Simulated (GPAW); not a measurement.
## KTaO3: what the settings do to the optical spectrum

Aim: to see which settings the spectrum of KTaO3 depends on, and what each costs.

Program: GPAW 26.7.0. Level of theory: DFT, PBE, plane-wave PAW (GPAW data sets), scalar-relativistic, RPA, optical limit. Results are calculated unless marked as measured.

## Step 1: The starting structure

It takes space group Pm-3m (No. 221, cubic). Conventional cell: a = 3.988 Å, b = 3.988 Å, c = 3.988 Å, α = 90.00°, β = 90.00°, γ = 90.00°. Nearest to Ta lie 6 O at 1.99 Å. Nearest to K lie 12 O at 2.82 Å. O has 2 Ta at 1.99 Å and 4 K at 2.82 Å nearest. Farther neighbours and most contacts between anions are not listed.

Coordinates:

```cif
data_structure
_symmetry_space_group_name_H-M 'Pm-3m'
_symmetry_Int_Tables_number 221
_cell_length_a 3.9883
_cell_length_b 3.9883
_cell_length_c 3.9883
_cell_angle_alpha 90.000
_cell_angle_beta 90.000
_cell_angle_gamma 90.000
_cell_volume 63.44
loop_
_atom_site_label
_atom_site_type_symbol
_atom_site_symmetry_multiplicity
_atom_site_Wyckoff_symbol
_atom_site_fract_x
_atom_site_fract_y
_atom_site_fract_z
_atom_site_occupancy
Ta1 Ta 1 a 0.00000 0.00000 0.00000 1
K1 K 1 b 0.50000 0.50000 0.50000 1
O1 O 3 d 0.00000 0.00000 0.50000 1
```

## Step 2: Dielectric function, RPA

Transitions between filled and empty bands, summed over the zone, give the optical response, so mesh, band count and broadening shape it.

The induced potential is part of this response.

Input file df.py:

```python
from gpaw.response.df import DielectricFunction

df = DielectricFunction('full.gpw', frequencies={'type': 'nonlinear', 'domega0': 0.03, 'omega2': 8},
                        ecut=50,
                        eta=0.15,
                        nbands=50,
                        txt='df.txt')
for direction in ['x']:
    df.get_dielectric_function(xc='RPA', direction=direction, filename=f'df_{direction}.csv')
```

Launch:

```console
> OMP_NUM_THREADS=1 python df.py
```

Numbers of over 12 decimals in the logs are rounded to 6 here.

What it wrote:

```text
Using integrator: PointIntegrator
NonLinearFrequencyDescriptor(from 0.000 to 98.221 eV, 539 points)
Nonperiodic BCs:  [False False False]
Using integrator: PointIntegrator
NonLinearFrequencyDescriptor(from 0.000 to 98.221 eV, 539 points)
Nonperiodic BCs:  [False False False]

Calculating chi0 body with:
    Ground state adapter containing:
    Number of spins: 1
    Number of kpoints: 343
    Number of irreducible kpoints: 20
    Number of completely occupied states: 20
    Number of partially occupied states: 20

    Linear response parametrization:
    q_c: [0.0, 0.0, 0.0]
[...]
Calculating chi0 optical extensions with:
    Ground state adapter containing:
    Number of spins: 1
    Number of kpoints: 343
    Number of irreducible kpoints: 20
    Number of completely occupied states: 20
    Number of partially occupied states: 20

    Linear response parametrization:
    Number of frequency points: 539
    Planewave cutoff: 50.0
    Number of bands: 50
    Number of planewaves: 57
    Broadening (eta): 0.15
Integrating chi0 head and wings.

Symmetries of q_c:
    Direct symmetries (Uq -> q): 48
    Indirect symmetries (TUq -> q): 0
In total 48 allowed symmetries.

20 groups of equivalent kpoints. 94.169096% reduction.

Integral kind: spectral function wings
```

The job ended after 7.5 s (1 thread of Intel Xeon Platinum 8375C at 2.90GHz (Ice Lake), shared host; peak memory 0.34 GiB).

This step gave:

```
electronic dielectric constant ε∞, mean over x, y and z (by symmetry where fewer were run) : 4.780
```

The Im ε, E ∥ x has structure finer than the step of the table below, so its rows give means over 0.5 eV, whole bins alone (the curve runs from 0 to 14.0 eV). Peaks (eV: height): 3.14: 2.20, 4.11: 6.46, 5.37: 6.79, 6.12: 5.35, 8.33: 3.15, 9.22: 4.60, 10.81: 4.78.

Sum at mesh points, not converged in k; values under the direct gap are tails of Lorentzian lines. Im ε, E ∥ x against photon energy; means over each step:

```csv
photon energy (eV),"Im ε, E ∥ x"
0.5,0.0183
1.0,0.0402
1.5,0.0726
2.0,0.136
2.5,0.398
3.0,1.74
3.5,1.53
4.0,4.79
4.5,3.62
5.0,3.27
5.5,5.66
6.0,4.63
6.5,2.93
7.0,1.19
7.5,1.68
8.0,2.03
8.5,2.64
9.0,3.87
9.5,3.86
10.0,3.77
10.5,3.35
11.0,3.63
11.5,1.98
12.0,1.65
12.5,1.62
13.0,1.61
13.5,1.56
```

## Step 3: Scissors of 0.4 eV

The gap is opened by hand; the transitions move up and the static response falls.

Edit df.py of step 2 so:

```diff
@@ -6,2 +6,3 @@
                         nbands=50,
+                        eshift=0.4,
                         txt='df.txt')
```

Launch:

```console
> OMP_NUM_THREADS=1 python df.py
```

What it wrote:

```text
Using integrator: PointIntegrator
NonLinearFrequencyDescriptor(from 0.000 to 98.221 eV, 539 points)
Nonperiodic BCs:  [False False False]
Using integrator: PointIntegrator
NonLinearFrequencyDescriptor(from 0.000 to 98.221 eV, 539 points)
Nonperiodic BCs:  [False False False]

Calculating chi0 body with:
    Ground state adapter containing:
    Number of spins: 1
    Number of kpoints: 343
    Number of irreducible kpoints: 20
    Number of completely occupied states: 20
    Number of partially occupied states: 20

    Linear response parametrization:
    q_c: [0.0, 0.0, 0.0]
[...]
Calculating chi0 optical extensions with:
    Ground state adapter containing:
    Number of spins: 1
    Number of kpoints: 343
    Number of irreducible kpoints: 20
    Number of completely occupied states: 20
    Number of partially occupied states: 20

    Linear response parametrization:
    Number of frequency points: 539
    Planewave cutoff: 50.0
    Number of bands: 50
    Number of planewaves: 57
    Broadening (eta): 0.15
Integrating chi0 head and wings.

Symmetries of q_c:
    Direct symmetries (Uq -> q): 48
    Indirect symmetries (TUq -> q): 0
In total 48 allowed symmetries.

20 groups of equivalent kpoints. 94.169096% reduction.

Integral kind: spectral function wings
```

Elapsed: 7.6 s, on 1 thread; peak memory 0.34 GiB.

Numbers from this step:

```
electronic dielectric constant ε∞, mean over x, y and z (by symmetry where fewer were run) : 4.566
```

The Im ε has structure finer than the step of the table below, so its rows give means over 0.25 eV, whole bins alone (the curve runs from 0 to 14.0 eV). Peaks (eV: height): base run 3.139: 2.20, 4.112: 6.46, 5.367: 6.79, 6.125: 5.35, 8.330: 3.15, 9.218: 4.60, 10.808: 4.78; scissors of 0.4 eV 3.552: 2.19, 4.516: 6.47, 5.816: 6.80, 6.548: 5.35, 8.704: 3.17, 9.617: 4.61, 11.252: 4.79.

The runs together. Im ε against photon energy; means over each step:

```csv
photon energy (eV),base run,scissors of 0.4 eV
0.25,0.00890,0.00686
0.50,0.0182,0.0139
0.75,0.0283,0.0215
1.00,0.0400,0.0300
1.25,0.0539,0.0397
1.50,0.0717,0.0514
1.75,0.0961,0.0660
2.00,0.133,0.0855
2.25,0.198,0.113
2.50,0.351,0.158
2.75,0.902,0.246
3.00,1.87,0.497
3.25,1.82,1.30
3.50,1.40,2.08
3.75,2.16,1.50
4.00,5.18,1.57
4.25,5.81,3.12
4.50,3.44,6.06
4.75,2.19,5.00
5.00,3.03,2.65
5.25,5.58,2.29
5.50,6.03,3.92
5.75,4.03,6.37
6.00,4.81,5.13
6.25,4.62,4.03
6.50,2.84,5.14
6.75,1.63,3.89
7.00,1.09,2.32
7.25,1.30,1.30
7.50,1.76,1.12
7.75,1.76,1.48
8.00,1.89,1.84
8.25,2.85,1.74
8.50,2.52,2.20
8.75,2.67,2.96
9.00,4.00,2.36
9.25,4.39,3.14
9.50,3.72,4.41
9.75,3.76,4.07
10.00,3.85,3.71
10.25,3.37,3.77
10.50,3.11,3.79
10.75,4.35,3.08
11.00,3.72,3.52
11.25,2.25,4.49
11.50,2.00,3.01
11.75,1.80,2.06
12.00,1.62,1.94
12.25,1.62,1.70
12.50,1.65,1.61
12.75,1.56,1.64
13.00,1.61,1.61
13.25,1.66,1.56
13.50,1.50,1.65
13.75,1.68,1.61
```

ε∞ goes from 4.78 to 4.57, at about the same cost.

## Step 4: Scissors of 0.8 eV

A scissors shift moves all empty bands up rigidly, as a cheap stand-in for the quasiparticle correction.

Edit df.py of step 3 so:

```diff
@@ -6,3 +6,3 @@
                         nbands=50,
-                        eshift=0.4,
+                        eshift=0.8,
                         txt='df.txt')
```

Launch:

```console
> OMP_NUM_THREADS=1 python df.py
```

What it wrote:

```text
Using integrator: PointIntegrator
NonLinearFrequencyDescriptor(from 0.000 to 98.221 eV, 539 points)
Nonperiodic BCs:  [False False False]
Using integrator: PointIntegrator
NonLinearFrequencyDescriptor(from 0.000 to 98.221 eV, 539 points)
Nonperiodic BCs:  [False False False]

Calculating chi0 body with:
    Ground state adapter containing:
    Number of spins: 1
    Number of kpoints: 343
    Number of irreducible kpoints: 20
    Number of completely occupied states: 20
    Number of partially occupied states: 20

    Linear response parametrization:
    q_c: [0.0, 0.0, 0.0]
[...]
Calculating chi0 optical extensions with:
    Ground state adapter containing:
    Number of spins: 1
    Number of kpoints: 343
    Number of irreducible kpoints: 20
    Number of completely occupied states: 20
    Number of partially occupied states: 20

    Linear response parametrization:
    Number of frequency points: 539
    Planewave cutoff: 50.0
    Number of bands: 50
    Number of planewaves: 57
    Broadening (eta): 0.15
Integrating chi0 head and wings.

Symmetries of q_c:
    Direct symmetries (Uq -> q): 48
    Indirect symmetries (TUq -> q): 0
In total 48 allowed symmetries.

20 groups of equivalent kpoints. 94.169096% reduction.

Integral kind: spectral function wings
```

Run time: 7.6 s. Hardware: 1 thread; peak memory 0.34 GiB.

Numbers from this step:

* electronic dielectric constant ε∞, mean over x, y and z (by symmetry where fewer were run): 4.379

The Im ε has structure finer than the step of the table below, so its rows give means over 0.25 eV, whole bins alone (the curve runs from 0 to 14.0 eV). Peaks (eV: height): base run 3.139: 2.20, 4.112: 6.46, 5.367: 6.79, 6.125: 5.35, 8.330: 3.15, 9.218: 4.60, 10.808: 4.78; scissors of 0.8 eV 3.936: 2.20, 4.934: 6.48, 6.177: 6.83, 6.930: 5.36, 9.088: 3.15, 9.957: 4.60, 11.633: 4.79.

The runs together. Table of Im ε by photon energy; means over each step:

```csv
photon energy (eV),base run,scissors of 0.8 eV
0.25,0.00890,0.00544
0.50,0.0182,0.0110
0.75,0.0283,0.0169
1.00,0.0400,0.0233
1.25,0.0539,0.0305
1.50,0.0717,0.0388
1.75,0.0961,0.0487
2.00,0.133,0.0610
2.25,0.198,0.0769
2.50,0.351,0.0987
2.75,0.902,0.132
3.00,1.87,0.188
3.25,1.82,0.313
3.50,1.40,0.741
3.75,2.16,1.71
4.00,5.18,1.98
4.25,5.81,1.38
4.50,3.44,1.90
4.75,2.19,4.51
5.00,3.03,6.07
5.25,5.58,3.96
5.50,6.03,2.26
5.75,4.03,2.71
6.00,4.81,5.03
6.25,4.62,6.36
6.50,2.84,4.30
6.75,1.63,4.53
7.00,1.09,4.93
7.25,1.30,3.17
7.50,1.76,1.86
7.75,1.76,1.13
8.00,1.89,1.23
8.25,2.85,1.67
8.50,2.52,1.79
8.75,2.67,1.82
9.00,4.00,2.66
9.25,4.39,2.69
9.50,3.72,2.51
9.75,3.76,3.71
10.00,3.85,4.48
10.25,3.37,3.78
10.50,3.11,3.76
10.75,4.35,3.83
11.00,3.72,3.53
11.25,2.25,3.03
11.50,2.00,4.10
11.75,1.80,4.08
12.00,1.62,2.42
12.25,1.62,2.01
12.50,1.65,1.85
12.75,1.56,1.64
13.00,1.61,1.61
13.25,1.66,1.65
13.50,1.50,1.57
13.75,1.68,1.59
```

ε∞ goes from 4.78 to 4.38, at about the same cost.

## Step 5: Scissors of 1.2 eV

Edit df.py of step 4 so:

```diff
@@ -6,3 +6,3 @@
                         nbands=50,
-                        eshift=0.8,
+                        eshift=1.2,
                         txt='df.txt')
```

Launch:

```console
> OMP_NUM_THREADS=1 python df.py
```

What it wrote:

```text
Using integrator: PointIntegrator
NonLinearFrequencyDescriptor(from 0.000 to 98.221 eV, 539 points)
Nonperiodic BCs:  [False False False]
Using integrator: PointIntegrator
NonLinearFrequencyDescriptor(from 0.000 to 98.221 eV, 539 points)
Nonperiodic BCs:  [False False False]

Calculating chi0 body with:
    Ground state adapter containing:
    Number of spins: 1
    Number of kpoints: 343
    Number of irreducible kpoints: 20
    Number of completely occupied states: 20
    Number of partially occupied states: 20

    Linear response parametrization:
    q_c: [0.0, 0.0, 0.0]
[...]
Calculating chi0 optical extensions with:
    Ground state adapter containing:
    Number of spins: 1
    Number of kpoints: 343
    Number of irreducible kpoints: 20
    Number of completely occupied states: 20
    Number of partially occupied states: 20

    Linear response parametrization:
    Number of frequency points: 539
    Planewave cutoff: 50.0
    Number of bands: 50
    Number of planewaves: 57
    Broadening (eta): 0.15
Integrating chi0 head and wings.

Symmetries of q_c:
    Direct symmetries (Uq -> q): 48
    Indirect symmetries (TUq -> q): 0
In total 48 allowed symmetries.

20 groups of equivalent kpoints. 94.169096% reduction.

Integral kind: spectral function wings
```

It took 7.6 s on 1 thread; peak memory 0.34 GiB.

Numbers from this step:

| Quantity | Value |
| --- | --- |
| electronic dielectric constant ε∞, mean over x, y and z (by symmetry where fewer were run) | 4.215 |

The Im ε has structure finer than the step of the table below, so its rows give means over 0.5 eV, whole bins alone (the curve runs from 0 to 14.0 eV). Peaks (eV: height): base run 3.14: 2.20, 4.11: 6.46, 5.37: 6.79, 6.12: 5.35, 8.33: 3.15, 9.22: 4.60, 10.81: 4.78; scissors of 1.2 eV 4.33: 2.21, 5.32: 6.49, 6.60: 6.85, 7.32: 5.37, 9.55: 3.15, 10.38: 4.64, 12.02: 4.79.

The runs together. The Im ε by photon energy; means over each step:

```csv
photon energy (eV),base run,scissors of 1.2 eV
0.5,0.0183,0.00893
1.0,0.0402,0.0187
1.5,0.0726,0.0306
2.0,0.136,0.0464
2.5,0.398,0.0704
3.0,1.74,0.115
3.5,1.53,0.240
4.0,4.79,1.14
4.5,3.62,1.71
5.0,3.27,2.98
5.5,5.66,5.19
6.0,4.63,2.46
6.5,2.93,5.60
7.0,1.19,4.44
7.5,1.68,4.19
8.0,2.03,1.57
8.5,2.64,1.41
9.0,3.87,1.80
9.5,3.86,2.66
10.0,3.77,3.00
10.5,3.35,4.18
11.0,3.63,3.78
11.5,1.98,3.32
12.0,1.65,4.09
12.5,1.62,2.29
13.0,1.61,1.76
13.5,1.56,1.63
```

ε∞ goes from 4.78 to 4.21, at about the same cost.

## Step 6: Scissors of 1.6 eV

Edit df.py of step 5 so:

```diff
@@ -6,3 +6,3 @@
                         nbands=50,
-                        eshift=1.2,
+                        eshift=1.6,
                         txt='df.txt')
```

Launch:

```console
> OMP_NUM_THREADS=1 python df.py
```

What it wrote:

```text
Using integrator: PointIntegrator
NonLinearFrequencyDescriptor(from 0.000 to 98.221 eV, 539 points)
Nonperiodic BCs:  [False False False]
Using integrator: PointIntegrator
NonLinearFrequencyDescriptor(from 0.000 to 98.221 eV, 539 points)
Nonperiodic BCs:  [False False False]

Calculating chi0 body with:
    Ground state adapter containing:
    Number of spins: 1
    Number of kpoints: 343
    Number of irreducible kpoints: 20
    Number of completely occupied states: 20
    Number of partially occupied states: 20

    Linear response parametrization:
    q_c: [0.0, 0.0, 0.0]
[...]
Calculating chi0 optical extensions with:
    Ground state adapter containing:
    Number of spins: 1
    Number of kpoints: 343
    Number of irreducible kpoints: 20
    Number of completely occupied states: 20
    Number of partially occupied states: 20

    Linear response parametrization:
    Number of frequency points: 539
    Planewave cutoff: 50.0
    Number of bands: 50
    Number of planewaves: 57
    Broadening (eta): 0.15
Integrating chi0 head and wings.

Symmetries of q_c:
    Direct symmetries (Uq -> q): 48
    Indirect symmetries (TUq -> q): 0
In total 48 allowed symmetries.

20 groups of equivalent kpoints. 94.169096% reduction.

Integral kind: spectral function wings
```

Elapsed: 7.6 s, on 1 thread; peak memory 0.34 GiB.

Read-outs, printed or worked out from the files:

| Quantity | Value |
| --- | --- |
| electronic dielectric constant ε∞, mean over x, y and z (by symmetry where fewer were run) | 4.069 |

The Im ε has structure finer than the step of the table below, so its rows give means over 0.5 eV, whole bins alone (the curve runs from 0 to 14.0 eV). Peaks (eV: height): base run 3.14: 2.20, 4.11: 6.46, 5.37: 6.79, 6.12: 5.35, 8.33: 3.15, 9.22: 4.60, 10.81: 4.78; scissors of 1.6 eV 4.75: 2.20, 5.71: 6.49, 6.99: 6.86, 7.73: 5.37, 9.89: 3.15, 10.81: 4.63, 12.42: 4.78.

The runs together. The Im ε by photon energy; means over each step:

```csv
photon energy (eV),base run,scissors of 1.6 eV
0.5,0.0183,0.00735
1.0,0.0402,0.0153
1.5,0.0726,0.0246
2.0,0.136,0.0364
2.5,0.398,0.0529
3.0,1.74,0.0792
3.5,1.53,0.131
4.0,4.79,0.305
4.5,3.62,1.48
5.0,3.27,1.60
5.5,5.66,3.93
6.0,4.63,4.45
6.5,2.93,2.73
7.0,1.19,5.84
7.5,1.68,4.48
8.0,2.03,3.61
8.5,2.64,1.33
9.0,3.87,1.57
9.5,3.86,1.85
10.0,3.77,2.70
10.5,3.35,3.44
11.0,3.63,4.02
11.5,1.98,3.81
12.0,1.65,3.24
12.5,1.62,3.99
13.0,1.61,2.08
13.5,1.56,1.70
```

ε∞ goes from 4.78 to 4.07, at about the same cost.

## Step 7: Scissors of 2 eV

Edit df.py of step 6 so:

```diff
@@ -6,3 +6,3 @@
                         nbands=50,
-                        eshift=1.6,
+                        eshift=2.0,
                         txt='df.txt')
```

Launch:

```console
> OMP_NUM_THREADS=1 python df.py
```

What it wrote:

```text
Using integrator: PointIntegrator
NonLinearFrequencyDescriptor(from 0.000 to 98.221 eV, 539 points)
Nonperiodic BCs:  [False False False]
Using integrator: PointIntegrator
NonLinearFrequencyDescriptor(from 0.000 to 98.221 eV, 539 points)
Nonperiodic BCs:  [False False False]

Calculating chi0 body with:
    Ground state adapter containing:
    Number of spins: 1
    Number of kpoints: 343
    Number of irreducible kpoints: 20
    Number of completely occupied states: 20
    Number of partially occupied states: 20

    Linear response parametrization:
    q_c: [0.0, 0.0, 0.0]
[...]
Calculating chi0 optical extensions with:
    Ground state adapter containing:
    Number of spins: 1
    Number of kpoints: 343
    Number of irreducible kpoints: 20
    Number of completely occupied states: 20
    Number of partially occupied states: 20

    Linear response parametrization:
    Number of frequency points: 539
    Planewave cutoff: 50.0
    Number of bands: 50
    Number of planewaves: 57
    Broadening (eta): 0.15
Integrating chi0 head and wings.

Symmetries of q_c:
    Direct symmetries (Uq -> q): 48
    Indirect symmetries (TUq -> q): 0
In total 48 allowed symmetries.

20 groups of equivalent kpoints. 94.169096% reduction.

Integral kind: spectral function wings
```

Wall time 7.6 s (1 thread); peak memory 0.34 GiB.

Read-outs, printed or worked out from the files:

```
electronic dielectric constant ε∞, mean over x, y and z (by symmetry where fewer were run) : 3.938
```

The Im ε has structure finer than the step of the table below, so its rows give means over 0.25 eV, whole bins alone (the curve runs from 0 to 14.0 eV). Peaks (eV: height): base run 3.139: 2.20, 4.112: 6.46, 5.367: 6.79, 6.125: 5.35, 8.330: 3.15, 9.218: 4.60, 10.808: 4.78; scissors of 2 eV 5.125: 2.21, 6.125: 6.49, 7.381: 6.84, 8.147: 5.38, 10.306: 3.17, 11.177: 4.63, 12.833: 4.79.

The runs together. Im ε against photon energy; means over each step:

```csv
photon energy (eV),base run,scissors of 2 eV
0.25,0.00890,0.00304
0.50,0.0182,0.00613
0.75,0.0283,0.00932
1.00,0.0400,0.0127
1.25,0.0539,0.0163
1.50,0.0717,0.0201
1.75,0.0961,0.0244
2.00,0.133,0.0293
2.25,0.198,0.0349
2.50,0.351,0.0413
2.75,0.902,0.0492
3.00,1.87,0.0588
3.25,1.82,0.0711
3.50,1.40,0.0875
3.75,2.16,0.111
4.00,5.18,0.146
4.25,5.81,0.211
4.50,3.44,0.367
4.75,2.19,0.917
5.00,3.03,1.88
5.25,5.58,1.84
5.50,6.03,1.42
5.75,4.03,2.18
6.00,4.81,5.19
6.25,4.62,5.83
6.50,2.84,3.48
6.75,1.63,2.21
7.00,1.09,3.07
7.25,1.30,5.59
7.50,1.76,6.06
7.75,1.76,4.09
8.00,1.89,4.83
8.25,2.85,4.66
8.50,2.52,2.88
8.75,2.67,1.66
9.00,4.00,1.11
9.25,4.39,1.31
9.50,3.72,1.76
9.75,3.76,1.76
10.00,3.85,1.90
10.25,3.37,2.87
10.50,3.11,2.53
10.75,4.35,2.68
11.00,3.72,4.00
11.25,2.25,4.41
11.50,2.00,3.72
11.75,1.80,3.76
12.00,1.62,3.85
12.25,1.62,3.37
12.50,1.65,3.13
12.75,1.56,4.32
13.00,1.61,3.73
13.25,1.66,2.27
13.50,1.50,2.00
13.75,1.68,1.80
```

ε∞ goes from 4.78 to 3.94, at about the same cost.

## Step 8: Cost and result

Times are for 1 thread of Intel Xeon Platinum 8375C at 2.90GHz (Ice Lake), shared host. Results by setting:

```csv
no.,run,"electronic dielectric constant ε∞, mean over x, y and z (by symmetry where fewer were run)",time,memory (GiB)
1,"dielectric function, RPA",4.780,7.5 s,0.34
2,scissors of 0.4 eV,4.566,7.6 s,0.34
3,scissors of 0.8 eV,4.379,7.6 s,0.34
4,scissors of 1.2 eV,4.215,7.6 s,0.34
5,scissors of 1.6 eV,4.069,7.6 s,0.34
6,scissors of 2 eV,3.938,7.6 s,0.34
```

## Step 9: Results

| Item | Value |
| --- | --- |
| electronic dielectric constant ε∞, mean over x, y and z (by symmetry where fewer were run) (RPA) | 4.78 |

What this shows: ε∞ moves most in “scissors of 2 eV” (-18 %), “scissors of 1.6 eV” (-15 %) and “scissors of 1.2 eV” (-12 %). Local fields change the static value along x from 4.96 to 4.78 (-4 %). Across the runs of step 8 the electronic dielectric constant ε∞, mean over x, y and z (by symmetry where fewer were run) runs from 3.94 (scissors of 2 eV) to 4.78 (dielectric function, RPA). Excitons and phonon-assisted transitions are missing; PBE gaps are as a rule too small, which pulls the onset down and ε∞ up. Spin-orbit coupling is left out although heavy atoms are present. In this version of GPAW the matrix elements of the optical limit are incomplete, which can lower ε − 1 by up to a tenth where first-row anions or d states rule, and shift it by more in d metals. In the base run the sum runs over mesh points 0.23 Å⁻¹ apart with no interpolation, so peaks are partly noise of the mesh and static values carry its error.

[Machine, clock and banner lines and Python warnings are left out of the logs.]

[Logs are printed without paths, hosts, clocks, repeated set-up lines and the standing remarks that a program may print on its own settings, such as how far it seeks lower states.]

[Hosts, paths, dates, database ids (printed as entryN), source tags and the programs' standing remarks are cut or masked in the printed files.]
